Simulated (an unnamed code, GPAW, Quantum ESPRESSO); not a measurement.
# Simulated XPS, UPS and emission spectra of BaS, part 6 of 7

What would valence photoemission of BaS look like, and what sets its shape?

From the literature, measured:
- Band energy, S L2,3 X-ray emission energy of the feature assigned to Ba 5p-derived bands, absolute emission energy (not referenced to the valence band maximum): 147.1 eV (soft X-ray emission spectroscopy; commercial 99.7% powder pressed on carbon tape, handled without air exposure; Additional feature in core-level emission, assigned to Ba 5p by aligning calculated and experimental energy scales; absolute energy includes S 2p core level, spin-orbit component not stated). “Satellite-Dominated Sulfur L2,3 X-ray Emission of Alkaline Earth Metal Sulfides”, 2023, pmc:9909793.

unnamed code, Quantum ESPRESSO 7.5 and GPAW 26.7.0; DFT, PBEsol, plane-wave PAW, default files, scalar-relativistic (the session's first sound run).

So far, gap on the path (eV): step 2 (self-consistent run, DOS and bands, PBEsol) 2.08; step 3 (with spin–orbit coupling, PBEsol spin-orbit) 2.04; step 4 (with LDA) 2.01.

**8. Quantum ESPRESSO: bands**

Level of this step: DFT, PBEsol, plane waves, ultrasoft GBRV pseudopotentials, scalar-relativistic (Quantum ESPRESSO).

The bands are solved at chosen points on the fixed potential.

Contents of bands.in:

```
&control
  calculation = 'bands'
  prefix = 'pes'
  outdir = './tmp'
  pseudo_dir = './pp'
  verbosity = 'high'
/
&system
  ibrav = 0
  nat = 2
  ntyp = 2
  ecutwfc = 40.0
  ecutrho = 200.0
  occupations = 'smearing'
  nbnd = 16
  smearing = 'fd'
  degauss = 0.00147
/
&electrons
  conv_thr = 2e-09
  mixing_beta = 0.5
  electron_maxstep = 120
  diago_full_acc = .true.
/
ATOMIC_SPECIES
Ba 137.3270 ba_pbesol_v1.uspp.F.UPF
S 32.0600 s_pbesol_v1.4.uspp.F.UPF
CELL_PARAMETERS angstrom
 0.000000000 3.193750000 3.193750000
 3.193750000 0.000000000 3.193750000
 3.193750000 3.193750000 0.000000000
ATOMIC_POSITIONS crystal
Ba 0.000000000 0.000000000 0.000000000
S 0.500000000 0.500000000 0.500000000
K_POINTS crystal
92
 0.00000000 0.00000000 0.00000000 1
 0.03333333 0.00000000 0.03333333 1
 0.06666667 0.00000000 0.06666667 1
 0.10000000 0.00000000 0.10000000 1
 0.13333333 0.00000000 0.13333333 1
 0.16666667 0.00000000 0.16666667 1
 ! [... 84 more points ...]
 0.50000000 0.01666667 0.51666667 1
 0.50000000 0.00000000 0.50000000 1
```

Command:

```console
> OMP_NUM_THREADS=1 mpirun -n 4 pw.x -nk 4 -in bands.in > bands.out
```

Output:

```text
[banner, memory and clock lines left out]
Program PWSCF v.7.5 starts

          URL

     Atomic positions and unit cell read from directory:
     ./tmp/pes.save/

     Message from routine setup:
     using ibrav=0 with symmetry is DISCOURAGED, use correct ibrav instead

     G-vector sticks info

     bravais-lattice index     =            0
     lattice parameter (alat)  =       8.5352  a.u.
     unit-cell volume          =     439.6725 (a.u.)^3
     number of atoms/cell      =            2
     number of atomic types    =            2
     number of electrons       =        16.00
     number of Kohn-Sham states=           16
     kinetic-energy cutoff     =      40.0000  Ry
     charge density cutoff     =     200.0000  Ry
     Exchange-correlation= SLA  PW   PSX  PSC
                           (   1   4  10   8   0   0   0)

     celldm(1)=   8.535221  celldm(2)=   0.000000  celldm(3)=   0.000000
     celldm(4)=   0.000000  celldm(5)=   0.000000  celldm(6)=   0.000000

     crystal axes: (cart. coord. in units of alat)
               a(1) = (   0.000000   0.707107   0.707107 )
               a(2) = (   0.707107   0.000000   0.707107 )
               a(3) = (   0.707107   0.707107   0.000000 )

     reciprocal axes: (cart. coord. in units 2 pi/alat)
               b(1) = ( -0.707107  0.707107  0.707107 )
               b(2) = (  0.707107 -0.707107  0.707107 )
               b(3) = (  0.707107  0.707107 -0.707107 )

     PseudoPot. # 1 for Ba read from file:
     ./pp/ba_pbesol_v1.uspp.F.UPF
     Pseudo is Ultrasoft + core correction, Zval = 10.0
     Generated by new atomic code, or converted to UPF format
     Using radial grid of  907 points,  7 beta functions with:
                l(1) =   0
                l(2) =   0
                l(3) =   1
                l(4) =   1
                l(5) =   2
                l(6) =   2
                l(7) =   3
     Q(r) pseudized with  6 coefficients,  rinner =    1.700   1.700   1.700
                                                       1.700   1.700   1.700
                                                       1.700

     PseudoPot. # 2 for S  read from file:
     ./pp/s_pbesol_v1.4.uspp.F.UPF
     Pseudo is Ultrasoft + core correction, Zval =  6.0
     Generated by new atomic code, or converted to UPF format
     Using radial grid of  907 points,  6 beta functions with:
                l(1) =   0
                l(2) =   0
                l(3) =   1
                l(4) =   1
                l(5) =   2
                l(6) =   2
     Q(r) pseudized with  8 coefficients,  rinner =    1.300   1.300   1.300
                                                       1.300   1.300

     atomic species   valence    mass     pseudopotential
     Ba               10.00   137.32700     Ba( 1.00)
     S                 6.00    32.06000     S ( 1.00)

     48 Sym. Ops., with inversion, found

                                    s                        frac. trans.

      isym =  1     identity

 cryst.   s( 1) = (     1          0          0      )
                  (     0          1          0      )
                  (     0          0          1      )

 cart.    s( 1) = (  1.0000000 -0.0000000  0.0000000 )
                  ( -0.0000000  1.0000000  0.0000000 )
                  ( -0.0000000  0.0000000  1.0000000 )

      isym =  2     180 deg rotation - cart. axis [0,0,1]

 cryst.   s( 2) = (     0          1         -1      )
                  (     1          0         -1      )
                  (     0          0         -1      )

 cart.    s( 2) = ( -1.0000000  0.0000000  0.0000000 )
                  (  0.0000000 -1.0000000  0.0000000 )
                  (  0.0000000 -0.0000000  1.0000000 )

      isym =  3     180 deg rotation - cart. axis [0,1,0]

 cryst.   s( 3) = (     0         -1          1      )
                  (     0         -1          0      )
                  (     1         -1          0      )

 cart.    s( 3) = ( -1.0000000 -0.0000000 -0.0000000 )
                  (  0.0000000  1.0000000 -0.0000000 )
                  (  0.0000000  0.0000000 -1.0000000 )

      isym =  4     180 deg rotation - cart. axis [1,0,0]

 cryst.   s( 4) = (    -1          0          0      )
                  (    -1          0          1      )
                  (    -1          1          0      )

 cart.    s( 4) = (  1.0000000  0.0000000 -0.0000000 )
                  ( -0.0000000 -1.0000000 -0.0000000 )
                  ( -0.0000000 -0.0000000 -1.0000000 )

      isym =  5     180 deg rotation - cart. axis [1,1,0]

 cryst.   s( 5) = (    -1          0          1      )
[...]
cart.    s( 5) = ( -0.0000000  1.0000000 -0.0000000 )
[...]
isym =  6     180 deg rotation - cart. axis [1,-1,0]

 cryst.   s( 6) = (     0         -1          0      )
[...]
cart.    s( 6) = (  0.0000000 -1.0000000 -0.0000000 )
[...]
isym =  7      90 deg rotation - cart. axis [0,0,-1]

 cryst.   s( 7) = (     0          1          0      )
[...]
cart.    s( 7) = (  0.0000000  1.0000000  0.0000000 )
[...]
isym =  8      90 deg rotation - cart. axis [0,0,1]

 cryst.   s( 8) = (     1          0         -1      )
[...]
cart.    s( 8) = ( -0.0000000 -1.0000000  0.0000000 )
[...]
isym =  9     180 deg rotation - cart. axis [1,0,1]

 cryst.   s( 9) = (    -1          1          0      )
[...]
cart.    s( 9) = (  0.0000000  0.0000000  1.0000000 )
[...]
isym = 10     180 deg rotation - cart. axis [-1,0,1]

 cryst.   s(10) = (     0          0         -1      )
[...]
cart.    s(10) = ( -0.0000000  0.0000000 -1.0000000 )
[...]
isym = 11      90 deg rotation - cart. axis [0,1,0]

 cryst.   s(11) = (     0          0          1      )
[...]
cart.    s(11) = ( -0.0000000 -0.0000000  1.0000000 )
[...]
isym = 12      90 deg rotation - cart. axis [0,-1,0]

 cryst.   s(12) = (     1         -1          0      )
[...]
cart.    s(12) = (  0.0000000 -0.0000000 -1.0000000 )
[...]
isym = 13     180 deg rotation - cart. axis [0,1,1]

 cryst.   s(13) = (     1          0          0      )
[...]
cart.    s(13) = ( -1.0000000  0.0000000 -0.0000000 )
[...]
isym = 14     180 deg rotation - cart. axis [0,1,-1]

 cryst.   s(14) = (    -1          0          0      )
[...]
cart.    s(14) = ( -1.0000000 -0.0000000  0.0000000 )
[...]

     Check: negative core charge=   -0.000001

     The potential is recalculated from file :
     ./tmp/pes.save/charge-density

     negative rho (up, down):  8.962E-02 0.000E+00
     Starting wfcs are   17 randomized atomic wfcs

     Band Structure Calculation
     Davidson diagonalization with overlap

     Computing kpt #:     1  of    23 on this pool

     Computing kpt #:     2  of    23 on this pool

     Computing kpt #:     3  of    23 on this pool
     c_bands:  1 eigenvalues not converged

     Computing kpt #:     4  of    23 on this pool
     c_bands:  1 eigenvalues not converged

     Computing kpt #:     5  of    23 on this pool
     c_bands:  1 eigenvalues not converged

     Computing kpt #:     6  of    23 on this pool

     Computing kpt #:     7  of    23 on this pool

     Computing kpt #:     8  of    23 on this pool
     c_bands:  1 eigenvalues not converged

     Computing kpt #:     9  of    23 on this pool

     Computing kpt #:    10  of    23 on this pool

     Computing kpt #:    11  of    23 on this pool

     Computing kpt #:    12  of    23 on this pool

     Computing kpt #:    13  of    23 on this pool

     Computing kpt #:    14  of    23 on this pool

     Computing kpt #:    15  of    23 on this pool

     Computing kpt #:    16  of    23 on this pool

     Computing kpt #:    17  of    23 on this pool

     Computing kpt #:    18  of    23 on this pool

     Computing kpt #:    19  of    23 on this pool

     Computing kpt #:    20  of    23 on this pool

     Computing kpt #:    21  of    23 on this pool

     Computing kpt #:    22  of    23 on this pool

     Computing kpt #:    23  of    23 on this pool

     ethr =  1.25E-11,  avg # of iterations = 83.1

     End of band structure calculation

          k = 0.0000 0.0000 0.0000 (  1893 PWs)   bands (ev):

   -20.1733  -5.2157  -5.2157  -5.2157  -4.5389   5.7634   5.7634   5.7634
     9.2380   9.6280   9.6280   9.6280  10.5773  10.5773  13.0897  15.9381

          k = 0.0000 0.0471-0.0000 (  1877 PWs)   bands (ev):

   -20.1726  -5.2580  -5.2178  -5.2178  -4.4921   5.6896   5.7570   5.7570
     9.2956   9.5923   9.6671   9.6671  10.5869  10.6549  13.1392  15.9307

          k = 0.0000 0.0943-0.0000 (  1881 PWs)   bands (ev):

   -20.1706  -5.3574  -5.2243  -5.2243  -4.3808   5.4967   5.7390   5.7390
     9.4350   9.4921   9.7822   9.7822  10.6153  10.8928  13.2796  15.9082

          k =-0.0000 0.1414 0.0000 (  1884 PWs)   bands (ev):

   -20.1675  -5.4745  -5.2348  -5.2348  -4.2478   5.2442   5.7132   5.7132
     9.3441   9.5988   9.9680   9.9680  10.6622  11.2876  13.4916  15.8709

          k =-0.0000 0.1886 0.0000 (  1884 PWs)   bands (ev):

   -20.1633  -5.5879  -5.2488  -5.2488  -4.1199   4.9869   5.6840   5.6840
     9.1669   9.7614  10.2168  10.2168  10.7265  11.8080  13.7518  15.8185

          k = 0.0000 0.2357-0.0000 (  1876 PWs)   bands (ev):

   -20.1582  -5.6872  -5.2657  -5.2657  -4.0138   4.7636   5.6561   5.6561
     8.9766   9.9244  10.5196  10.5196  10.8072  12.4073  14.0378  15.7417

          k =-0.0000 0.2828 0.0000 (  1880 PWs)   bands (ev):

   -20.1525  -5.7674  -5.2847  -5.2847  -3.9409   4.5991   5.6328   5.6328
     8.7850  10.0949  10.8664  10.8664  10.9024  13.0388  14.3300  15.6293

          k =-0.0000 0.3300 0.0000 (  1884 PWs)   bands (ev):

   -20.1464  -5.8255  -5.3050  -5.3050  -3.9084   4.5071   5.6164   5.6164
     8.6005  10.2781  11.0097  11.2465  11.2465  13.6508  14.6121  15.4953

          k = 0.0000 0.3771-0.0000 (  1880 PWs)   bands (ev):

[...]
k = 0.0000 0.4243-0.0000 (  1884 PWs)   bands (ev):

[...]
k = 0.0000 0.4714-0.0000 (  1876 PWs)   bands (ev):

[...]
k =-0.0000 0.5185 0.0000 (  1872 PWs)   bands (ev):

[...]
k =-0.0000 0.5657 0.0000 (  1868 PWs)   bands (ev):

[...]
k =-0.0000 0.6128 0.0000 (  1888 PWs)   bands (ev):

[...]
k = 0.0000 0.6600-0.0000 (  1868 PWs)   bands (ev):

[...]
k = 0.0000 0.7071 0.0000 (  1868 PWs)   bands (ev):

[...]
k = 0.0118 0.7071 0.0118 (  1868 PWs)   bands (ev):

[...]
k = 0.0236 0.7071 0.0236 (  1868 PWs)   bands (ev):

[...]
k = 0.0354 0.7071 0.0354 (  1876 PWs)   bands (ev):

[...]
k = 0.0471 0.7071 0.0471 (  1866 PWs)   bands (ev):

[...]
k = 0.0589 0.7071 0.0589 (  1874 PWs)   bands (ev):

[...]
k = 0.0707 0.7071 0.0707 (  1874 PWs)   bands (ev):

[...]
k = 0.0825 0.7071 0.0825 (  1862 PWs)   bands (ev):

[...]
k = 0.0943 0.7071 0.0943 (  1866 PWs)   bands (ev):

[...]
k = 0.1061 0.7071 0.1061 (  1866 PWs)   bands (ev):

[...]
k = 0.1179 0.7071 0.1179 (  1866 PWs)   bands (ev):

[...]
k = 0.1296 0.7071 0.1296 (  1868 PWs)   bands (ev):

[...]
k = 0.1414 0.7071 0.1414 (  1864 PWs)   bands (ev):

[...]
k = 0.1532 0.7071 0.1532 (  1872 PWs)   bands (ev):

[...]
k = 0.1650 0.7071 0.1650 (  1878 PWs)   bands (ev):

[...]
k = 0.4596 0.4596-0.0000 (  1870 PWs)   bands (ev):

[...]
k = 0.4243 0.4243-0.0000 (  1868 PWs)   bands (ev):

[...]
k = 0.2121 0.2121-0.0000 (  1899 PWs)   bands (ev):

[...]
k = 0.1061 0.1061-0.0000 (  1875 PWs)   bands (ev):

[...]
k = 0.3536 0.6364 0.0707 (  1868 PWs)   bands (ev):

[...]
k = 0.3536 0.6600 0.0471 (  1878 PWs)   bands (ev):

[...]
k = 0.3536 0.6835 0.0236 (  1878 PWs)   bands (ev):

[...]
k = 0.3536 0.7071 0.0000 (  1888 PWs)   bands (ev):

[...]
k = 0.3300 0.7071 0.0000 (  1884 PWs)   bands (ev):

[...]
k = 0.3064 0.7071 0.0000 (  1880 PWs)   bands (ev):

[...]
k = 0.2828 0.7071 0.0000 (  1884 PWs)   bands (ev):

[...]
k = 0.2593 0.7071 0.0000 (  1872 PWs)   bands (ev):

   -20.1136  -5.7362  -5.6300  -5.5064  -3.9542   4.8107   5.2705   5.3782
     9.0892  10.9218  11.9836  12.6880  13.3665  14.2100  14.5662  14.8781

          k = 0.2357 0.7071-0.0000 (  1864 PWs)   bands (ev):

   -20.1137  -5.7113  -5.6439  -5.4919  -3.9968   4.8864   5.2679   5.4043
     8.8961  11.1716  11.9507  12.7174  13.3643  13.9265  14.5160  14.9096

          k = 0.2121 0.7071-0.0000 (  1872 PWs)   bands (ev):

   -20.1137  -5.6819  -5.6569  -5.4783  -4.0462   4.9737   5.2668   5.4328
     8.7144  11.4222  11.9176  12.7290  13.3618  13.6676  14.4603  14.9392

          k = 0.1886 0.7071-0.0000 (  1868 PWs)   bands (ev):

   -20.1138  -5.6690  -5.6485  -5.4656  -4.1006   5.0696   5.2668   5.4633
     8.5451  11.6720  11.8858  12.6999  13.3591  13.4615  14.3972  14.9666

[... further rows ...]
```

This step gave:

| Property | Result |
| --- | --- |
| gap on the path | 2.062 eV |
| least direct gap on the path | 2.179 eV |

The electronic bands at the labelled points (eV, zero at the valence-band maximum; v1 is the highest filled band, c1 the lowest empty one):

```
          point      v4     v3     v2     v1    c1    c2    c3    c4
              Γ  -10.30   0.00   0.00   0.00  3.48  3.87  3.87  3.87
0.53 of the way   -9.68  -1.27  -0.16  -0.16  2.67  4.71  5.36  5.88
              X  -10.21  -0.49  -0.12  -0.12  2.06  5.98  6.00  7.58
0.47 of the way  -10.04  -0.49  -0.36  -0.24  2.35  6.28  6.29  6.79
              U   -9.68  -0.93  -0.58  -0.51  3.22  5.82  6.60  6.69
      jump to K   -9.68  -0.93  -0.58  -0.51  3.22  5.82  6.60  6.69
0.47 of the way   -9.36  -1.46  -0.90  -0.34  4.04  4.78  5.02  6.05
              Γ  -10.30   0.00   0.00   0.00  3.48  3.87  3.87  3.87
0.53 of the way   -9.43  -1.24  -0.65  -0.65  4.05  4.83  4.83  5.45
              L   -9.02  -1.93  -1.05  -1.05  5.38  5.54  6.35  6.35
0.53 of the way   -9.36  -1.43  -0.80  -0.72  4.52  4.72  6.70  6.79
              W   -9.64  -1.10  -0.46  -0.46  4.19  4.19  6.30  6.83
0.53 of the way   -9.92  -0.59  -0.50  -0.27  2.63  6.09  6.16  6.84
              X  -10.21  -0.49  -0.12  -0.12  2.06  5.98  6.00  7.58
```

The electronic bands as a text plot (rows in eV, shown from -8.0 to 4.8 only):

```
    4.5 |   ++++            +++ ++++      +++ ++     ++++  +
    4.0 |+++++             +   +++++++++++++++           ++
    3.5 |++++             +          ++++                  ++
    2.9 |    ++          +                                   +
    2.4 |      ++++    ++                                     ++
    1.9 |          ++++                                         +
    1.3 |
    0.8 |
    0.3 |
   -0.3 |***********************************             ********
   -0.8 |   **    **    ************      ***************   **
   -1.3 |     ****        ********           **       ******
   -1.9 |                                      *******
   -2.4 |
   -2.9 |
   -3.5 |
   -4.0 |
   -4.5 |
   -5.1 |
   -5.6 |
   -6.1 |
   -6.7 |
   -7.2 |
   -7.7 |
         Γ           X  U|K            Γ         L        W     X
```

The path shows an indirect gap of 2.06 eV (valence top at Γ, conduction bottom at X). The least direct gap is 2.18 eV.

(Part 6 of 7 ends here.)

[Logs are printed without paths, hosts, clocks, repeated set-up lines and the standing remarks that a program may print on its own settings, such as how far it seeks lower states.]

[Hosts, paths, dates, database ids (printed as entryN), source tags and the programs' standing remarks are cut or masked in the printed files.]

[Maps of the electrostatic potential energy from the unnamed code leave out the sawtooth potential of an applied field or a dipole correction, so their vacuum need not be flat; work functions include it.]

[Peak lists hold at most the 14 tallest peaks of each spectrum; further lines can be left out.]
